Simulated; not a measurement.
# CaO (Lime, Fm-3m) under biaxial strain in the (001) plane

Aim: how do the optical modes of CaO (Lime, Fm-3m) shift and split under this strain?

Program: an electronic-structure code. Level of theory: DFT PBE, scalar-relativistic, plane waves, PAW; PAW set soft_1. Results are calculated unless marked as measured.

## 1. The structure

The structure is cubic, space group Fm-3m (No. 225). The conventional cell has a = 4.813 Å, b = 4.813 Å, c = 4.813 Å, α = 90.00°, β = 90.00°, γ = 90.00°. O has 6 Ca at 2.41 Å nearest. Nearest to Ca lie 6 O at 2.41 Å. Farther neighbours and most contacts between anions are not listed.

## 2. Bringing the structure to rest

Harmonic phonons are second derivatives at a point where the forces vanish, and they are wanted at zero stress, so atoms and cell are relaxed first.

Contents of input.yaml:

```yaml
crystal:
  lattice:
    - [0.0, 2.4065, 2.4065]
    - [2.4065, 0.0, 2.4065]
    - [2.4065, 2.4065, 0.0]
  atoms:
    - { symbol: O, position: [0.5, 0.5, 0.5] }
    - { symbol: Ca, position: [0.0, 0.0, 0.0] }
kpoints:
  mp_grid: { grid: [8, 8, 8] }
hamiltonian:
  xc: pbe
  pseudopotentials: { kind: paw, paw: { folder: soft_1 } }
scf:
  occupations: { method: gaussian, width: 0.02 }
output:
  forces: true
  stress: true
  eigenvalues: true
  write_density: true
  write_potential: true
  elf: true
  volumetric_format: npy
relax:
  adjacent_minimum: "off"
  f_tol: 0.005
  max_steps: 80
  cell: { stress_tol: 0.05 }
```

Started as:

```bash
$ dft run input.yaml --threads 4 --pin off --max-ram 10240MiB --backend cpu --events-out ev --progress --plain --runs-dir out
```

Numbers of over 12 decimals in the logs are rounded to 6 here.

Output:

```text
Engine: dft, aarch64-unknown-linux-gnu
Pseudopotentials: kind: paw
Pseudopotential: O, paw, valence charge 6, recommended cutoff 420 eV (normal), soft_1/O.paw
Pseudopotential: Ca, paw, valence charge 10, recommended cutoff 420 eV (normal), soft_1/Ca.paw
Functional definition: PBE
  parameter kappa = 0.804
  parameter beta = 0.066725
  exchange = pbe_x(kappa = kappa, mu = beta*pi^2/3)
  correlation = pbe_c(beta = beta)
Crystal: 2 atoms, lattice volume = 27.873 Å³
Basis set: ecut = 420 eV, 537 PW (Γ), exchange–correlation on 48×48×48 points (8 copies of the dense FFT grid, shifted against one another)
Bands: 12, of which v1, the nominal top of the filled ones, is band 8 counted from 1 (7 counted from 0)
Symmetry: 48 space group operations
Space group: Fm-3m (ITA 225), of the structure as read, at distance tolerance 3.0e-5 Å
k-points: 29 of 512
Non-local potential: O, projectors of the file, l = 0: 2, l = 1: 2, l = 2: 1
Non-local potential: Ca, projectors of the file, l = 0: 3, l = 1: 2, l = 2: 2
PAW form: soft (Blöchl's): semilocal exchange-correlation on the pseudo side does not see the compensation charge
PAW one-centre angular grid: O, 110 points (default); XC on 64 Gauss nodes
PAW one-centre angular grid: Ca, 110 points (default); XC on 64 Gauss nodes
Initial density: superposition of atomic densities (chi_scale 0.1, normalization cell, long waves kept (reshape's long-wave potential 0.00 eV rms))
Initial wavefunctions: pseudopotential atomic-orbital guess
Functional: x = pbe(κ = 0.804, μ = 0.219515), c = pbe(β = 0.066725)
SCF iter   1: F=—  HF=-2388.328897 eV  |F-HF|=—  |Δ(HF+E_count)|=         —  Δρ=1.02e-1  dr2=2.66e0  ethr=3.10e-3  ⟨swp⟩=7.3  Hψ=2436  notcnv=0
preconditioner: auto → none  [insulator: Δε(μ)=1.981 eV  Ē_g=17.581 eV  σ=0.020 eV  W_gap=1.00  n_scr=8 (ndim 8)  ℏωp=26.3 eV  f_vac=0.000  D(μ)=0.00/eV (n_scr^D=0)  ε∞_Penn≈3.2]
SCF iter   2: F=—  HF=-2387.691540 eV  |F-HF|=—  |Δ(HF+E_count)|=   6.37e-1  Δρ=2.12e-2  dr2=1.23e-1  ethr=3.10e-3  ⟨swp⟩=2.7  Hψ=957  notcnv=0
SCF iter   3: F=—  HF=-2387.710838 eV  |F-HF|=—  |Δ(HF+E_count)|=   1.93e-2  Δρ=1.03e-2  dr2=2.61e-2  ethr=7.68e-4  ⟨swp⟩=2.0  Hψ=448  notcnv=0
SCF iter   4: F=—  HF=-2387.727382 eV  |F-HF|=—  |Δ(HF+E_count)|=   1.65e-2  Δρ=7.56e-4  dr2=1.40e-4  ethr=1.63e-4  ⟨swp⟩=2.0  Hψ=552  notcnv=0
SCF iter   5: F=—  HF=-2387.727489 eV  |F-HF|=—  |Δ(HF+E_count)|=   1.07e-4  Δρ=1.79e-4  dr2=4.27e-6  ethr=8.73e-7  ⟨swp⟩=2.1  Hψ=695  notcnv=0
SCF iter   6: F=—  HF=-2387.727508 eV  |F-HF|=—  |Δ(HF+E_count)|=   1.88e-5  Δρ=2.62e-5  dr2=1.20e-7  ethr=2.67e-8  ⟨swp⟩=2.6  Hψ=545  notcnv=0
SCF iter   7: F=-2387.727508 eV  HF=-2387.727508 eV  |F-HF|=3.44e-10  |Δ(HF+E_count)|=   2.20e-8  Δρ=9.68e-7  dr2=1.34e-10  ethr=6.25e-10  ⟨swp⟩=7.9  Hψ=2169  notcnv=0
SCF 1 converged in 7 iterations: F = -2387.727508 eV  dr2 = 1.34e-10
  greatest PAW one-centre occupation: 0.995 electrons in one spin orbital (limit 2), on the Ca atom at site 1 (counted from 0), in its partial waves of l = 0
relax step   1: F+E_penalty+E_count = -2387.72750798 eV  Δ(F+E_penalty+E_count) = +0.000e0 eV  max|allowed force component| = 5.259e-29 eV/Å  Δτ_max = 0.0000 Å  P = +1.191 GPa  Ω = 27.873 Å³  (7 SCF iters, dr2 threshold 1.00e-7 eV, accepted)
Crystal: 2 atoms, lattice volume = 28.231 Å³
Initial density: handed on by an earlier stage of this run
Initial wavefunctions: those handed on with the density
iter 1 solved again at ethr=6.37e-7 eV; its pass at ethr=3.10e-3 eV (dr2=1.02e-4 eV) is discarded
SCF iter   1: F=—  HF=-2387.728049 eV  |F-HF|=—  |Δ(HF+E_count)|=         —  Δρ=6.18e-4  dr2=9.17e-5  ethr=6.37e-7  ⟨swp⟩=2.0  Hψ=2496  notcnv=0
preconditioner: auto → none  [insulator: Δε(μ)=3.664 eV  Ē_g=18.048 eV  σ=0.020 eV  W_gap=1.00  n_scr=8 (ndim 8)  ℏωp=26.1 eV  f_vac=0.000  D(μ)=0.00/eV (n_scr^D=0)  ε∞_Penn≈3.1]
SCF iter   2: F=—  HF=-2387.728066 eV  |F-HF|=—  |Δ(HF+E_count)|=   1.71e-5  Δρ=2.47e-4  dr2=1.27e-5  ethr=5.73e-7  ⟨swp⟩=2.3  Hψ=574  notcnv=0
SCF iter   3: F=—  HF=-2387.728076 eV  |F-HF|=—  |Δ(HF+E_count)|=   1.01e-5  Δρ=1.33e-4  dr2=4.37e-6  ethr=7.94e-8  ⟨swp⟩=2.9  Hψ=575  notcnv=0
SCF iter   4: F=—  HF=-2387.728077 eV  |F-HF|=—  |Δ(HF+E_count)|=   8.07e-7  Δρ=9.57e-5  dr2=1.97e-6  ethr=2.73e-8  ⟨swp⟩=2.0  Hψ=464  notcnv=0
SCF iter   5: F=—  HF=-2387.728077 eV  |F-HF|=—  |Δ(HF+E_count)|=   1.98e-7  Δρ=3.57e-5  dr2=2.65e-7  ethr=1.23e-8  ⟨swp⟩=1.9  Hψ=391  notcnv=0
SCF iter   6: F=-2387.728077 eV  HF=-2387.728077 eV  |F-HF|=6.95e-9  |Δ(HF+E_count)|=   1.03e-8  Δρ=6.96e-6  dr2=9.98e-9  ethr=1.25e-9  ⟨swp⟩=7.2  Hψ=1670  notcnv=0
SCF 2 converged in 6 iterations: F = -2387.728077 eV  dr2 = 9.98e-9
relax step   2: F+E_penalty+E_count = -2387.72807672 eV  Δ(F+E_penalty+E_count) = -5.687e-4 eV  max|allowed force component| = 4.848e-30 eV/Å  Δτ_max = 0.0000 Å  P = -0.222 GPa  Ω = 28.231 Å³  energy of the carried Pulay correction = -4.983e-4 eV  (6 SCF iters, dr2 threshold 2.00e-7 eV, accepted)
Crystal: 2 atoms, lattice volume = 28.175 Å³
iter 1 solved again at ethr=1.54e-8 eV; its pass at ethr=3.10e-3 eV (dr2=2.47e-6 eV) is discarded
SCF iter   1: F=—  HF=-2387.728175 eV  |F-HF|=—  |Δ(HF+E_count)|=         —  Δρ=9.91e-5  dr2=2.25e-6  ethr=1.54e-8  ⟨swp⟩=2.0  Hψ=2415  notcnv=0
preconditioner: auto → none  [insulator: Δε(μ)=3.657 eV  Ē_g=18.054 eV  σ=0.020 eV  W_gap=1.00  n_scr=8 (ndim 8)  ℏωp=26.2 eV  f_vac=0.000  D(μ)=0.00/eV (n_scr^D=0)  ε∞_Penn≈3.1]
SCF iter   2: F=—  HF=-2387.728195 eV  |F-HF|=—  |Δ(HF+E_count)|=   2.02e-5  Δρ=3.79e-5  dr2=3.08e-7  ethr=1.41e-8  ⟨swp⟩=2.0  Hψ=543  notcnv=0
SCF iter   3: F=—  HF=-2387.728195 eV  |F-HF|=—  |Δ(HF+E_count)|=   2.34e-7  Δρ=2.83e-5  dr2=1.96e-7  ethr=7.70e-10  ⟨swp⟩=8.5  Hψ=2245  notcnv=0
SCF iter   4: F=-2387.728195 eV  HF=-2387.728195 eV  |F-HF|=4.18e-9  |Δ(HF+E_count)|=   1.01e-8  Δρ=1.06e-5  dr2=2.01e-8  ethr=7.70e-10  ⟨swp⟩=5.0  Hψ=1816  notcnv=0
SCF 3 converged in 4 iterations: F = -2387.728195 eV  dr2 = 2.01e-8
relax step   3: F+E_penalty+E_count = -2387.72819531 eV  Δ(F+E_penalty+E_count) = -1.186e-4 eV  max|allowed force component| = 5.325e-30 eV/Å  Δτ_max = 0.0000 Å  P = -0.003 GPa  Ω = 28.175 Å³  energy of the carried Pulay correction = -4.196e-4 eV  (4 SCF iters, dr2 threshold 1.23e-7 eV, accepted)
Initial wavefunctions: pseudopotential atomic-orbital guess (no wavefunctions were taken with the density)
iter 1 solved again at ethr=3.31e-6 eV; its pass at ethr=3.10e-3 eV (dr2=5.30e-4 eV) is discarded
SCF iter   1: F=—  HF=-2387.728532 eV  |F-HF|=—  |Δ(HF+E_count)|=         —  Δρ=8.86e-5  dr2=1.16e-7  ethr=3.31e-6  ⟨swp⟩=2.5  Hψ=3232  notcnv=0
eigensolver tolerance schedule: the retry pair's looser diagonalisation over-reported the residual by 4585.36 of it (diagonalisation noise at an unbounded share of the residual, at the tolerance the schedule requests for it); recorded, not acted on — ethr = c·dr2/N_el stays at c = 1.0e-1
SCF iter   2: F=—  HF=-2387.728570 eV  |F-HF|=—  |Δ(HF+E_count)|=   3.73e-5  Δρ=4.38e-5  dr2=3.09e-8  ethr=7.22e-10  ⟨swp⟩=2.1  Hψ=585  notcnv=0
SCF iter   3: F=—  HF=-2387.728575 eV  |F-HF|=—  |Δ(HF+E_count)|=   5.42e-6  Δρ=1.33e-5  dr2=3.85e-8  ethr=1.93e-10  ⟨swp⟩=2.0  Hψ=449  notcnv=0
SCF iter   4: F=—  HF=-2387.728575 eV  |F-HF|=—  |Δ(HF+E_count)|=   4.15e-8  Δρ=2.12e-6  dr2=4.64e-10  ethr=1.93e-10  ⟨swp⟩=2.0  Hψ=451  notcnv=0
SCF iter   5: F=-2387.728575 eV  HF=-2387.728575 eV  |F-HF|=3.18e-11  |Δ(HF+E_count)|=   3.24e-9  Δρ=3.14e-7  dr2=1.89e-11  ethr=1.00e-12  ⟨swp⟩=4.0  Hψ=1463  notcnv=0
SCF 4 converged in 5 iterations: F = -2387.728575 eV  dr2 = 1.89e-11
relax step   4: F+E_penalty+E_count = -2387.72857507 eV  Δ(F+E_penalty+E_count) = -3.798e-4 eV  max|allowed force component| = 7.954e-30 eV/Å  Δτ_max = 0.0000 Å  P = +0.029 GPa  Ω = 28.175 Å³  stress off target by 2.94e-2 GPa  SCF on the basis re-selected at this cell (its energy is not comparable with the rows above)  (5 SCF iters)
basis re-selected at this cell: Δ(F+E_penalty+E_count) = -3.798e-4 eV, ΔP = +0.032 GPa vs the last step (what re-selecting the basis moved, of the pressure what is left beyond the Pulay correction that the steps carried, after the strain that the cell walked since its last selection, with what the two solves' SCF thresholds leave and, on support functions, any second-order correction that the steps lacked; it is no m [...]
SCF converged after 5 iterations
Free energy (F): -2387.728575 eV
Harris-Foulkes:  -2387.728575 eV  (|F-HF|=3.18e-11)
Internal energy: -2387.728575 eV  (E = F + TS)
E sigma→0 (E₀):  -2387.728575 eV
Fermi energy:    9.368235 eV
--- Per-component energies (eV) ---
  E_band       = -103.792184
  E_kinetic    = 425.015121
  E_local      = -899.688057  (includes V_loc(G=0)·N_el)
  E_nonlocal   = 142.388532
  E_hartree    = 298.218002
  E_xc         = -201.630066
  E_vxc        = -252.961134  (∫ρ·V_xc dr)
  E_paw        = -1027.689146  (= ΣΔE_a)
  E_vpaw       = -114.983354  (= ΣTr[D̂ρ^β])
  E_aug_tail   = 0.000746  (compensation charges beyond the density's cutoff)
  E_ewald      = -1124.343707
  E_smearing   = -0.000000  (= −TS)
  E_closure    = -0.000000  (closes the sum)
  Σ components = -2387.728575   (vs F -2387.728575, Δ=0.00e0)
--- Forces (eV/Å), atoms counted from 1 ---
  atom   1  O      0.00000000    -0.00000000    -0.00000000
  atom   2  Ca    -0.00000000     0.00000000     0.00000000
  max |Σ_I F_I| component: 1.46e-29 eV/Å
--- Stress (GPa, compression-positive) ---
        0.029369      -0.000000      -0.000000
       -0.000000       0.029369      -0.000000
       -0.000000      -0.000000       0.029369
  P = ⅓ Tr σ = 0.0294 GPa (0.294 kbar)
--- Band table (eV; the first three rows and the last of 29) ---
  k-point 0: bands = [... 4 lower, -7.9482, 7.5395, 7.5395, 7.5395, 12.1495, 13.7393, 13.7393, 13.7393]
  k-point 1: bands = [... 4 lower, -7.7438, 7.0123, 7.3363, 7.3363, 12.8292, 13.6973, 13.9970, 13.9970]
  k-point 2: bands = [... 4 lower, -7.3222, 6.0294, 6.8997, 6.8997, 13.7550, 14.2812, 14.6727, 14.6727]
  k-point 28: bands = [... 4 lower, -7.3556, 6.2835, 6.4840, 6.4840, 13.8148, 13.8148, 15.8252, 16.9768]
--- Relaxed structure (3 steps of the walk, 3 accepted, 1 SCFs on fresh bases) ---
  F+E_penalty+E_count = -2387.72857507 eV   max|allowed force component| = 7.954e-30 eV/Å   (the final SCF, on the basis selected at the relaxed cell)
  cell:  # Å, volume = 28.1745 Å³
    - [0, 2.415139, 2.415139]
    - [2.415139, 0, 2.415139]
    - [2.415139, 2.415139, 0]
  atoms:
    - { symbol: O, position: [0.5, 0.5, 0.5] }
    - { symbol: Ca, position: [0, 0, 0] }
```

Elapsed: 1.3 s, on 4 threads of Arm Neoverse V1, shared host; peak memory 0.28 GiB; 3.9 s of CPU time.

The steps of the relaxation:

| step | energy less that of the first step (eV) | largest force component (eV/Å) | pressure (GPa) | volume (Å³) |
| --- | --- | --- | --- | --- |
| 1 | 0.0000 | 0.0000 | 1.19 | 27.87 |
| 2 | -0.0006 | 0.0000 | -0.22 | 28.23 |
| 3 | -0.0007 | 0.0000 | 0.00 | 28.17 |
| 4* | -0.0011 | 0.0000 | 0.03 | 28.17 |

Relaxation steps marked * repeat the geometry before them on a plane-wave basis chosen anew for their cell, so energy and pressure can jump there.

The run keeps the 48 symmetry operations that it works with, so distortions that break them were not tested.

| conventional cell, symmetrised | before | after | change |
| --- | --- | --- | --- |
| a (Å) | 4.813 | 4.830 | +0.4 % |
| b (Å) | 4.813 | 4.830 | +0.4 % |
| c (Å) | 4.813 | 4.830 | +0.4 % |
| volume (Å³/atom) | 13.94 | 14.09 | +1.1 % |

Final coordinates:

```xyz
2
Lattice="0.0000 2.4151 2.4151 2.4151 0.0000 2.4151 2.4151 2.4151 0.0000" Properties=species:S:1:pos:R:3 pbc="T T T"
O     2.4151    2.4151    2.4151
Ca    0.0000    0.0000    0.0000
```

Numbers from this step:

```yaml
pressure: 0.02937 GPa
gap_on_the_k_mesh: 3.658 eV
volume_per_atom: 14.09 Å³
```

Valence density in the ac plane of the conventional cell at fractional y = 0.000, with atoms of O and Ca within 0.2 Å of it. It is the smooth field of the valence electrons, not physical close to the nuclei.

Ten even steps from '_' (0.1 e/Å³) to '@' (7.5 e/Å³), each cell a mean:
```
##==..____::**##--______::**
--::________::::..______..::
____________________________
____________________________
..__________....____________
==::______::==++--______..--
@@==..____--##%%++..____::##
##--______::**##==..____::**
::..______..::--::________::
____________________________
____________________________
..____________..__________..
++--______..--==::______::==
%%++..____::##@@==..____--##
```
Columns run along a (4.8 Å), rows up along c (4.8 Å), edges of the conventional cell, whose origin can differ from the input's. Atoms in or near the plane, at fractional coordinates: O at (0.50, 0.00), O at (0.00, 0.50), Ca at (0.00, 0.00), Ca at (0.50, 0.50).

ELF in the ac plane of the conventional cell at fractional y = 0.000, with atoms of O and Ca within 0.2 Å of it. It is the smooth field of the valence electrons, not physical close to the nuclei.

Ten even steps from '_' (0.05) to '@' (0.84), each cell a mean:
```
@@@@##..++@@####@@%%::--@@@@
@@%%--__==%%@@@@@@**....**@@
==::____::==++++++--____..--
::::..______......______..::
%%##++..__--####++..__--**%%
%%@@##::::%%@@@@@@++..++@@@@
++%%%%::==@@@@@@@@##..++@@##
##@@%%::--@@@@@@@@##..++@@##
@@@@**....**@@@@%%--__==%%@@
++++--____..--==::____::==++
....______..::::::..______..
##++..__--**%%%%##++..__--##
@@@@++..++@@@@%%@@##::::%%@@
@@@@##..++@@##++%%%%::==@@@@
```
Columns run along a (4.8 Å), rows up along c (4.8 Å), edges of the conventional cell, whose origin can differ from the input's. Atoms in or near the plane, at fractional coordinates: O at (0.50, 0.00), O at (0.00, 0.50), Ca at (0.00, 0.00), Ca at (0.50, 0.50).

Electrostatic potential energy in the ac plane of the conventional cell at fractional y = 0.000, with atoms of O and Ca within 0.2 Å of it. With pseudopotentials it is smooth inside the atoms' cores, unlike the true potential.

Values in eV, 14 rows by 14 columns, each cell a mean:
```
-55 -40 -10   6  10  -6 -28 -32 -19   7   9  -1 -25 -52
-30 -17  -1   8  11   8  -6 -11   2  11  10   4  -8 -25
 -2   2   6   9  11  11  10  10  11  11  10   8   4  -1
  8   9  10  10   9   8   6   5   7   9  10  10  10   9
  4  10  11  10   6  -1 -10 -13  -5   4   9  11  11   7
-23  -9  10   9   2 -17 -40 -45 -29  -5   7  11   2 -19
-38 -23   4   8  -2 -30 -55 -56 -45 -13   5  10 -11 -32
-32 -19   7   9  -1 -25 -52 -55 -40 -10   6  10  -6 -28
-11   2  11  10   4  -8 -25 -30 -17  -1   8  11   8  -6
 10  11  11  10   8   4  -1  -2   2   6   9  11  11  10
  5   7   9  10  10  10   9   8   9  10  10   9   8   6
-13  -5   4   9  11  11   7   4  10  11  10   6  -1 -10
-45 -29  -5   7  11   2 -19 -23  -9  10   9   2 -17 -40
-56 -45 -13   5  10 -11 -32 -38 -23   4   8  -2 -30 -55
```
Columns run along a (4.8 Å; values clipped at the 3rd and 97th percentile), rows up along c (4.8 Å), edges of the conventional cell, whose origin can differ from the input's. Atoms in or near the plane, at fractional coordinates: O at (0.50, 0.00), O at (0.00, 0.50), Ca at (0.00, 0.00), Ca at (0.50, 0.50).

In this step the volume went from 13.94 to 14.09 Å³/atom.

## 3. Tight relaxation

Phonons need small forces and stress, so the relaxation is finished with tight tolerances on 8×8×8 k points.

input.yaml, the sections that differ from step 2:

```yaml
crystal:
  lattice:
    - [0.0, 2.4151388994, 2.4151388994]
    - [2.4151388994, 0.0, 2.4151388994]
    - [2.4151388994, 2.4151388994, 0.0]
  atoms:
    - { symbol: O, position: [0.5, 0.5, 0.5] }
    - { symbol: Ca, position: [0.0, 0.0, 0.0] }
scf:
  occupations: { method: fixed }
output:
  forces: true
  stress: true
  eigenvalues: true
relax:
  adjacent_minimum: "off"
  f_tol: 0.001
  max_steps: 60
  cell: { stress_tol: 0.01 }
# kpoints, hamiltonian: as in step 2
```

Output:

```text
[...]
Crystal: 2 atoms, lattice volume = 28.175 Å³
Basis set: ecut = 420 eV, 537 PW (Γ), exchange–correlation on 48×48×48 points (8 copies of the dense FFT grid, shifted against one another)
Bands: 12, of which v1, the nominal top of the filled ones, is band 8 counted from 1 (7 counted from 0)
Symmetry: 48 space group operations
[...]
k-points: 29 of 512
[...]
k-point 28: bands = [... 4 lower, -7.3591, 6.2804, 6.4805, 6.4805, 13.8102, 13.8102, 15.8194, 16.9710]
--- Relaxed structure (2 steps of the walk, 2 accepted, 1 SCFs on fresh bases) ---
[...]
cell:  # Å, volume = 28.1837 Å³
    - [0, 2.415403, 2.415403]
    - [2.415403, 0, 2.415403]
    - [2.415403, 2.415403, 0]
  atoms:
    - { symbol: O, position: [0.5, 0.5, 0.5] }
    - { symbol: Ca, position: [0, 0, 0] }
[key lines of the parts left out:]
SCF converged after 7 iterations
Free energy (F): -2387.728563 eV
Fermi energy:    7.535919 eV
P = ⅓ Tr σ = -0.0053 GPa (-0.053 kbar)
```

Run time: 0.92 s. Hardware: 4 threads; peak memory 0.27 GiB; 2.8 s of CPU time.

Little changed from the start: no atom moved by 0.005 Å and no cell edge by 0.1 %.

This step gave:

```yaml
pressure: -0.005299 GPa
```

The forces vanish by symmetry and the pressure is -0.005 GPa, within the tolerances set. The cell now holds 14.09 Å³/atom.

(Continued in part 2 of 3.)

[Logs are printed without paths, hosts, clocks, repeated set-up lines and the standing remarks that a program may print on its own settings, such as how far it seeks lower states.]

[Hosts, paths, dates, database ids (printed as entryN), source tags and the programs' standing remarks are cut or masked in the printed files.]
